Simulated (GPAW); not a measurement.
## NaF (Villiaumite): changed settings of a GW run in GPAW

A base run on NaF (Villiaumite), then changed inputs.

Method: PBE and many-body steps on it, plane waves, in GPAW 26.7.0.

This is a report of a sequence of runs, with most program output left out.

The database entry behind the starting cell differs from later determinations by our own check (0.1 to 0.3 % short, probably kX units), so it need not match the best structure at ambient conditions.

### 1. The starting structure

Symmetry: Fm-3m, No. 225, cubic system. Conventional cell: a = 4.620 Å, b = 4.620 Å, c = 4.620 Å, α = 90.00°, β = 90.00°, γ = 90.00°. Na has 6 F at 2.31 Å nearest. Nearest to F lie 6 Na at 2.31 Å. Farther neighbours and most contacts between anions are not listed.

Coordinates:

```xyz
2
Lattice="0.0000 2.3100 2.3100 2.3100 0.0000 2.3100 2.3100 2.3100 0.0000" Properties=species:S:1:pos:R:3 pbc="T T T"
Na    0.0000    0.0000    0.0000
F     2.3100    2.3100    2.3100
```

The cell and positions come from the Crystallography Open Database and are kept as given unless a step says otherwise.

### 2. Base

This step: GPAW 26.7.0; G0W0 on PBE, plane waves, PAW.

Now the one-shot GW correction: screening in the RPA, then the self-energy of the levels asked for.

Contents of run.py:

```python
import json
import numpy as np
from gpaw.mpi import world
from gpaw.response.g0w0 import G0W0

gw = G0W0('full.gpw',
    filename='gw',
    kpts=[0],
    bands=(5, 9),
    ecut=105,
    nbands=60,
    integrate_gamma='WS',
    ppa=True)
gw.calculate()
res = {mode: {k: v for k, v in r.items() if k != 'sigma_eskwn'}
       for mode, r in gw.all_results.items()}

if world.rank == 0:
    with open('result.json', 'w') as f:
        json.dump(res, f, default=lambda x: x.tolist())
```

Run with:

```
$ mpirun -n 4 gpaw python run.py
```

Wall time 35 s (4 MPI ranks of Intel Xeon Platinum 8259CL at 2.50GHz (Skylake/Cascade Lake), shared host); peak memory 1.2 GiB.

This step gave:

- G0W0 gap on the points computed: 10.42 eV
- least direct G0W0 gap on the computed points: 10.42 eV
- Z at the valence top: 0.8215
- Z at the conduction bottom: 0.9052
- starting gap on the mesh: 6.378 eV
- k of the valence top: 0, 0, 0
- k of the conduction bottom: 0, 0, 0

The gap on the mesh goes from 6.38 eV to 10.42 eV, a correction of +4.04 eV.

### 3. Fit frequency of the plasmon pole

run.py: that of step 2 with these lines changed.

```diff
@@ -9,6 +9,7 @@
     bands=(5, 9),
-    ecut=105,
-    nbands=60,
+    ecut=140,
+    nbands=92,
     integrate_gamma='WS',
-    ppa=True)
+    ppa=True,
+    E0=15.0)
 gw.calculate()
```

Run with:

```
$ mpirun -n 4 gpaw python run.py
```

Wall time 53 s (4 MPI ranks); peak memory 1.1 GiB; 3.6 min of CPU time.

This step gave:

```yaml
g0w0_gap_on_the_points_computed: 10.43 eV
least_direct_g0w0_gap_on_the_computed_points: 10.43 eV
z_at_the_valence_top: 0.8057
z_at_the_conduction_bottom: 0.8952
starting_gap_on_the_mesh: 6.378 eV
k_of_the_valence_top: 0, 0, 0
k_of_the_conduction_bottom: 0, 0, 0
```

Against G0W0 in GPAW (6×6×6 mesh, 60 bands, screening to 105 eV, Godby-Needs plasmon pole), the gap moves by +0.009 eV.

### 4. No empty band in the sums

run.py: that of step 3 with these lines changed.

```diff
@@ -10,6 +10,5 @@
     ecut=140,
-    nbands=92,
+    nbands=7,
     integrate_gamma='WS',
-    ppa=True,
-    E0=15.0)
+    ppa=True)
 gw.calculate()
```

Run with:

```
$ mpirun -n 4 gpaw python run.py
```

Elapsed: 15 s, on 4 MPI ranks; peak memory 1.2 GiB.

The run ended normally, though the input holds a fault or crude settings.

The fault put into this input: no empty band in the sums.

### 5. Side by side

Times are wall times on 4 MPI ranks of Intel Xeon Platinum 8259CL at 2.50GHz (Skylake/Cascade Lake), shared host, good to a factor of about two.

```tsv
run	mesh	bands	screening cutoff (eV)	DFT gap (eV)	gap on the mesh (eV)	direct (eV)	time
base	6×6×6	60	105	6.378	10.422	10.422	35 s
fit frequency of the plasmon pole	6×6×6	92	140	6.378	10.431	10.431	53 s
```

### 6. What came out

```
base                              : 10.422 eV
fit frequency of the plasmon pole : 10.431 eV
known limits                      : not at the basis limit
```

Fit frequency of the plasmon pole: +0.009 eV against base (keys changed: ecut_chi, nbands and E0; the shift is their joint effect). Bands and cutoff are finite, so the gap is not at the basis limit. The miss can reach some tenths of an eV and take either sign; the mesh is an error of its own. These stock PAW sets were not made for GW. In the G0W0 runs levels were corrected at 1 k point alone, so a gap called «on the mesh» is the least over those, and an edge elsewhere would be missed.

[Paths, hosts, dates, memory and timing lines, banners, echoed tables and standing remarks are left out of the program output.]

[Logs are printed without paths, hosts, clocks, repeated set-up lines and the standing remarks that a program may print on its own settings, such as how far it seeks lower states.]

[Runs of the session that timed out or met a known fault of the program may be left out.]

[Hosts, paths, dates, database ids (printed as entryN), source tags and the programs' standing remarks are cut or masked in the printed files.]
